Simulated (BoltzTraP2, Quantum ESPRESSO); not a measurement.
# Carriers in GaP, part 2 of 5

Wanted: the gap, valleys, effective masses and constant-relaxation-time transport of GaP.

Quantum ESPRESSO 7.5; DFT LDA, scalar-relativistic, plane waves, PseudoDojo norm-conserving pseudopotentials.

So far. Step 2 (A first look on a coarse mesh): The cell starts stretched (-2.9 GPa), and the mesh shows a gap of 1.50 eV.

## Step 3: Ground state

The self-consistent density of the unstrained cell, on which its band runs build.

File scf.in:

```
&control
   calculation = 'scf'
   prefix = 'x'
   outdir = './tmp'
   pseudo_dir = './pseudo'
   tprnfor = .true.
   tstress = .true.
/
&system
   ibrav = 0
   nat = 2
   ntyp = 2
   ecutwfc = 80.0
   occupations = 'fixed'
   nbnd = 11
/
&electrons
   conv_thr = 1.0d-12
   mixing_beta = 0.7
   electron_maxstep = 100
/
ATOMIC_SPECIES
 Ga     69.7230  Ga.upf
 P      30.9738  P.upf
CELL_PARAMETERS angstrom
     0.000000000    2.725250000    2.725250000
     2.725250000    0.000000000    2.725250000
     2.725250000    2.725250000    0.000000000
ATOMIC_POSITIONS crystal
 Ga     0.000000000   0.000000000   0.000000000
 P      0.750000000   0.750000000   0.750000000
K_POINTS automatic
 8 8 8 0 0 0
```

Started as:

```bash
$ OMP_NUM_THREADS=1 mpirun -n 8 pw.x -nk 8 -in scf.in > scf.out
```

Output:

```text
[banner, memory and clock lines left out]
Program PWSCF v.7.5

     Message from routine setup:
     using ibrav=0 with symmetry is DISCOURAGED, use correct ibrav instead

     G-vector sticks info

     bravais-lattice index     =            0
     lattice parameter (alat)  =       7.2832  a.u.
     unit-cell volume          =     273.1780 (a.u.)^3
     number of atoms/cell      =            2
     number of atomic types    =            2
     number of electrons       =        18.00
     number of Kohn-Sham states=           11
     kinetic-energy cutoff     =      80.0000  Ry
     charge density cutoff     =     320.0000  Ry
     scf convergence threshold =      1.0E-12
     mixing beta               =       0.7000
     number of iterations used =            8  plain     mixing
     Exchange-correlation= SLA  PW   NOGX NOGC
                           (   1   4   0   0   0   0   0)

     celldm(1)=   7.283166  celldm(2)=   0.000000  celldm(3)=   0.000000
     celldm(4)=   0.000000  celldm(5)=   0.000000  celldm(6)=   0.000000

     crystal axes: (cart. coord. in units of alat)
               a(1) = (   0.000000   0.707107   0.707107 )
               a(2) = (   0.707107   0.000000   0.707107 )
               a(3) = (   0.707107   0.707107   0.000000 )

     reciprocal axes: (cart. coord. in units 2 pi/alat)
               b(1) = ( -0.707107  0.707107  0.707107 )
               b(2) = (  0.707107 -0.707107  0.707107 )
               b(3) = (  0.707107  0.707107 -0.707107 )

     PseudoPot. # 1 for Ga read from file:
     ./pseudo/Ga.upf
     Pseudo is Norm-conserving + core correction, Zval = 13.0
     Using radial grid of 1858 points,  6 beta functions with:
                l(1) =   0
                l(2) =   0
                l(3) =   1
                l(4) =   1
                l(5) =   2
                l(6) =   2

     PseudoPot. # 2 for P  read from file:
     ./pseudo/P.upf
     Pseudo is Norm-conserving + core correction, Zval =  5.0
     Using radial grid of 1298 points,  6 beta functions with:
                l(1) =   0
                l(2) =   0
                l(3) =   1
                l(4) =   1
                l(5) =   2
                l(6) =   2

     atomic species   valence    mass     pseudopotential
     Ga               13.00    69.72300     Ga( 1.00)
     P                 5.00    30.97380     P ( 1.00)

     24 Sym. Ops. (no inversion) found

   Cartesian axes

     site n.     atom                  positions (alat units)
         1        Ga     tau(   1) = (   0.0000000   0.0000000   0.0000000  )
         2        P      tau(   2) = (   1.0606602   1.0606602   1.0606602  )

     number of k points=    29
                       cart. coord. in units 2pi/alat
        k(    1) = (   0.0000000   0.0000000   0.0000000), wk =   0.0039062
        k(    2) = (   0.0883883   0.0883883  -0.0883883), wk =   0.0312500
        k(    3) = (   0.1767767   0.1767767  -0.1767767), wk =   0.0312500
        k(    4) = (   0.2651650   0.2651650  -0.2651650), wk =   0.0312500
        k(    5) = (  -0.3535534  -0.3535534   0.3535534), wk =   0.0156250
        k(    6) = (   0.1767767   0.0000000   0.0000000), wk =   0.0234375
        k(    7) = (   0.2651650   0.0883883  -0.0883883), wk =   0.0937500
        k(    8) = (   0.3535534   0.1767767  -0.1767767), wk =   0.0937500
        k(    9) = (  -0.2651650  -0.4419417   0.4419417), wk =   0.0937500
        k(   10) = (  -0.1767767  -0.3535534   0.3535534), wk =   0.0937500
        k(   11) = (  -0.0883883  -0.2651650   0.2651650), wk =   0.0937500
        k(   12) = (   0.0000000  -0.1767767   0.1767767), wk =   0.0468750
        k(   13) = (   0.3535534   0.0000000   0.0000000), wk =   0.0234375
        k(   14) = (   0.4419417   0.0883883  -0.0883883), wk =   0.0937500
        k(   15) = (  -0.1767767  -0.5303301   0.5303301), wk =   0.0937500
        k(   16) = (  -0.0883883  -0.4419417   0.4419417), wk =   0.0937500
[...]
k(   22) = (   0.3535534   0.1767767   0.0000000), wk =   0.0937500
        k(   23) = (  -0.2651650  -0.4419417   0.6187184), wk =   0.1875000
        k(   24) = (  -0.1767767  -0.3535534   0.5303301), wk =   0.0937500
        k(   25) = (  -0.1767767  -0.5303301   0.7071068), wk =   0.0937500
        k(   26) = (  -0.0883883  -0.4419417   0.6187184), wk =   0.1875000
        k(   27) = (   0.0000000  -0.3535534   0.5303301), wk =   0.0937500
        k(   28) = (  -0.7071068   0.1767767  -0.0000000), wk =   0.0468750
        k(   29) = (  -0.7071068   0.3535534   0.0000000), wk =   0.0234375

     Dense  grid:    26469 G-vectors     FFT dimensions: (  45,  45,  45)

     Initial potential from superposition of free atoms

     starting charge      17.9978, renormalised to      18.0000
     Starting wfcs are   13 randomized atomic wfcs

     per-process dynamical memory:    24.5 Mb

     Self-consistent Calculation

     iteration #  1     ecut=    80.00 Ry     beta= 0.70
     Davidson diagonalization with overlap
     ethr =  1.00E-02,  avg # of iterations =  3.6

     Threshold (ethr) on eigenvalues was too large:
     Diagonalizing with lowered threshold

     Davidson diagonalization with overlap
     ethr =  3.75E-04,  avg # of iterations =  2.1

     total energy              =    -166.68011087 Ry
     estimated scf accuracy    <       0.06866138 Ry

     iteration #  2     ecut=    80.00 Ry     beta= 0.70
     Davidson diagonalization with overlap
     ethr =  3.81E-04,  avg # of iterations =  2.2

     total energy              =    -166.69491398 Ry
     estimated scf accuracy    <       0.01405812 Ry

     iteration #  3     ecut=    80.00 Ry     beta= 0.70
     Davidson diagonalization with overlap
     ethr =  7.81E-05,  avg # of iterations =  2.4

     total energy              =    -166.69768048 Ry
     estimated scf accuracy    <       0.00035142 Ry

     iteration #  4     ecut=    80.00 Ry     beta= 0.70
     Davidson diagonalization with overlap
     ethr =  1.95E-06,  avg # of iterations =  5.3

     total energy              =    -166.69770808 Ry
     estimated scf accuracy    <       0.00003652 Ry

     iteration #  5     ecut=    80.00 Ry     beta= 0.70
     Davidson diagonalization with overlap
     ethr =  2.03E-07,  avg # of iterations =  2.6

     total energy              =    -166.69771758 Ry
     estimated scf accuracy    <       0.00000011 Ry

     iteration #  6     ecut=    80.00 Ry     beta= 0.70
     Davidson diagonalization with overlap
     ethr =  6.16E-10,  avg # of iterations =  5.1

     total energy              =    -166.69771779 Ry
     estimated scf accuracy    <       0.00000005 Ry

     iteration #  7     ecut=    80.00 Ry     beta= 0.70
     Davidson diagonalization with overlap
     ethr =  3.02E-10,  avg # of iterations =  2.0

     total energy              =    -166.69771780 Ry
     estimated scf accuracy    <          1.8E-09 Ry

     iteration #  8     ecut=    80.00 Ry     beta= 0.70
     Davidson diagonalization with overlap
     ethr =  1.02E-11,  avg # of iterations =  4.4

     total energy              =    -166.69771780 Ry
     estimated scf accuracy    <          1.3E-09 Ry

     iteration #  9     ecut=    80.00 Ry     beta= 0.70
     Davidson diagonalization with overlap
     ethr =  7.20E-12,  avg # of iterations =  2.0

     total energy              =    -166.69771780 Ry
     estimated scf accuracy    <          3.3E-11 Ry

     iteration # 10     ecut=    80.00 Ry     beta= 0.70
     Davidson diagonalization with overlap
     ethr =  1.83E-13,  avg # of iterations =  3.8

     total energy              =    -166.69771780 Ry
     estimated scf accuracy    <          1.5E-12 Ry

     iteration # 11     ecut=    80.00 Ry     beta= 0.70
     Davidson diagonalization with overlap
     ethr =  1.00E-13,  avg # of iterations =  1.0

     total energy              =    -166.69771780 Ry
     estimated scf accuracy    <          1.3E-12 Ry

     iteration # 12     ecut=    80.00 Ry     beta= 0.70
     Davidson diagonalization with overlap
     ethr =  1.00E-13,  avg # of iterations =  1.0

     End of self-consistent calculation

          k = 0.0000 0.0000 0.0000 (  3287 PWs)   bands (ev):

    -7.3271  -7.3271  -7.3271  -7.2288  -7.2288  -5.1592   7.3598   7.3598
     7.3598   8.9629  11.1559

          k = 0.0884 0.0884-0.0884 (  3311 PWs)   bands (ev):

    -7.3397  -7.3224  -7.3224  -7.2289  -7.2289  -4.9570   5.6820   7.1264
     7.1264   9.6383  11.5079

          k = 0.1768 0.1768-0.1768 (  3317 PWs)   bands (ev):

    -7.3679  -7.3126  -7.3126  -7.2276  -7.2276  -4.3822   3.4237   6.6893
     6.6893   9.3494  12.0165

          k = 0.2652 0.2652-0.2652 (  3305 PWs)   bands (ev):

    -7.3937  -7.3050  -7.3050  -7.2239  -7.2239  -3.5760   1.5217   6.3525
     6.3525   8.9913  12.0651

          k =-0.3536-0.3536 0.3536 (  3316 PWs)   bands (ev):

    -7.4038  -7.3027  -7.3027  -7.2216  -7.2216  -3.0776   0.6474   6.2316
     6.2316   8.8614  11.9952

          k = 0.1768 0.0000 0.0000 (  3299 PWs)   bands (ev):

    -7.3482  -7.3180  -7.3180  -7.2329  -7.2257  -4.8898   5.7528   6.7023
     6.7023  10.2141  10.6958

          k = 0.2652 0.0884-0.0884 (  3311 PWs)   bands (ev):

    -7.3705  -7.3097  -7.3076  -7.2360  -7.2227  -4.4379   4.0206   6.2116
     6.2321  10.1770  11.1309

          k = 0.3536 0.1768-0.1768 (  3300 PWs)   bands (ev):

    -7.3928  -7.3032  -7.2990  -7.2342  -7.2200  -3.6905   2.1080   5.6470
     5.9211   9.9537  11.6758

          k =-0.2652-0.4419 0.4419 (  3300 PWs)   bands (ev):

    -7.4050  -7.3004  -7.2961  -7.2284  -7.2203  -2.9984   0.8429   5.2105
     5.9160   9.8021  11.7342

          k =-0.1768-0.3536 0.3536 (  3291 PWs)   bands (ev):

    -7.4011  -7.3008  -7.2985  -7.2256  -7.2242  -3.1789   1.1450   5.0563
     6.1875   9.8713  11.9231

          k =-0.0884-0.2652 0.2652 (  3310 PWs)   bands (ev):

    -7.3826  -7.3065  -7.3048  -7.2311  -7.2242  -3.9639   2.7131   5.2611
     6.6495  10.1333  12.1889

          k = 0.0000-0.1768 0.1768 (  3303 PWs)   bands (ev):

    -7.3579  -7.3171  -7.3131  -7.2317  -7.2261  -4.6298   4.5306   5.9865
     7.0871  10.2357  11.6607

          k = 0.3536 0.0000 0.0000 (  3327 PWs)   bands (ev):

    -7.3908  -7.2957  -7.2957  -7.2448  -7.2181  -4.1198   3.6207   5.6594
     5.6594   9.4091  10.9382

          k = 0.4419 0.0884-0.0884 (  3311 PWs)   bands (ev):

    -7.4084  -7.2878  -7.2851  -7.2483  -7.2149  -3.4823   2.3346   4.9215
     5.3250   9.5504  10.8831

          k =-0.1768-0.5303 0.5303 (  3295 PWs)   bands (ev):

    -7.4150  -7.2889  -7.2810  -7.2435  -7.2164  -2.7530   1.1518   4.0786
     5.3096   9.6866  12.1774

          k =-0.0884-0.4419 0.4419 (  3284 PWs)   bands (ev):

    -7.4106  -7.2937  -7.2840  -7.2347  -7.2234  -2.6211   0.9811   3.6371
     5.6137   9.9541  12.8902

          k = 0.0000-0.3536 0.3536 (  3310 PWs)   bands (ev):

[...]
k = 0.5303-0.0000 0.0000 (  3302 PWs)   bands (ev):

[...]
k =-0.0884-0.6187 0.6187 (  3295 PWs)   bands (ev):

[...]
k = 0.0000-0.5303 0.5303 (  3282 PWs)   bands (ev):

[...]
k =-0.7071 0.0000 0.0000 (  3306 PWs)   bands (ev):

[...]
k = 0.3536 0.1768 0.0000 (  3314 PWs)   bands (ev):

    -7.3902  -7.3008  -7.2969  -7.2396  -7.2199  -3.8918   2.9466   4.9264
     6.0728  10.5421  11.3038

          k =-0.2652-0.4419 0.6187 (  3296 PWs)   bands (ev):

    -7.4047  -7.2973  -7.2878  -7.2375  -7.2200  -3.1302   1.5855   4.2771
     5.6163  10.7138  11.6845

          k =-0.1768-0.3536 0.5303 (  3298 PWs)   bands (ev):

    -7.4100  -7.2968  -7.2847  -7.2340  -7.2216  -2.6660   0.8599   4.1179
     5.4027  10.6947  11.5360

          k =-0.1768-0.5303 0.7071 (  3311 PWs)   bands (ev):

    -7.4195  -7.2837  -7.2750  -7.2503  -7.2141  -2.8326   1.4602   4.2582
     4.8407  10.0690  10.7058

          k =-0.0884-0.4419 0.6187 (  3298 PWs)   bands (ev):

    -7.4196  -7.2880  -7.2717  -7.2451  -7.2183  -2.2942   0.8466   3.5968
     4.6528  10.4664  12.1304

          k = 0.0000-0.3536 0.5303 (  3293 PWs)   bands (ev):

    -7.4134  -7.2935  -7.2761  -7.2393  -7.2223  -2.4829   1.0540   3.4420
     5.0127  10.8632  12.7345

          k =-0.7071 0.1768-0.0000 (  3296 PWs)   bands (ev):

    -7.4306  -7.2753  -7.2673  -7.2536  -7.2125  -2.1133   0.6059   4.1616
     4.2314   9.9991  10.1796

          k =-0.7071 0.3536 0.0000 (  3268 PWs)   bands (ev):

    -7.4199  -7.2896  -7.2680  -7.2441  -7.2202  -2.0653   0.7152   3.7437
     3.8912  11.9581  12.1249

     highest occupied, lowest unoccupied level (ev):     7.3598    8.8595

!    total energy              =    -166.69771780 Ry
     estimated scf accuracy    <          7.7E-14 Ry

     The total energy is the sum of the following terms:
     one-electron contribution =     -77.17992694 Ry
     hartree contribution      =      52.22620888 Ry
     xc contribution           =     -45.26637585 Ry
     ewald contribution        =     -96.47762389 Ry

     convergence has been achieved in  12 iterations

     Forces acting on atoms (cartesian axes, Ry/au):

     atom    1 type  1   force =    -0.00000000    0.00000000    0.00000000
     atom    2 type  2   force =     0.00000000   -0.00000000   -0.00000000

     Total force =     0.000000     Total SCF correction =     0.000000

     Computing stress (Cartesian axis) and pressure

          total   stress  (Ry/bohr**3)                   (kbar)     P=      -29.35
  -0.00019951  -0.00000000  -0.00000000          -29.35       -0.00       -0.00
  -0.00000000  -0.00019951   0.00000000           -0.00      -29.35        0.00
  -0.00000000   0.00000000  -0.00019951           -0.00        0.00      -29.35

     XML data file, charge density, pseudopotentials, collected wavefunctions
```

The job ended after 4.3 s (8 MPI ranks of Arm Neoverse V2, shared host; peak memory 0.08 GiB; 34 s of CPU time).

Numbers from this step:

| Quantity | Value |
| --- | --- |
| free energy | -2268.0380 eV |
| energy per atom | -1134.0190 eV |
| pressure | -2.935 GPa |
| gap on the ground-state mesh | 1.500 eV |

At this level the gap is 1.50 eV on the k-mesh of the self-consistent run, which can miss the band edges.

(Part 2 of 5 ends here.)

[Launcher and loader lines and one remark on files are left out of these logs.]

[Logs are printed without paths, hosts, clocks, repeated set-up lines and the standing remarks that a program may print on its own settings, such as how far it seeks lower states.]

[Hosts, paths, dates, database ids (printed as entryN), source tags and the programs' standing remarks are cut or masked in the printed files.]
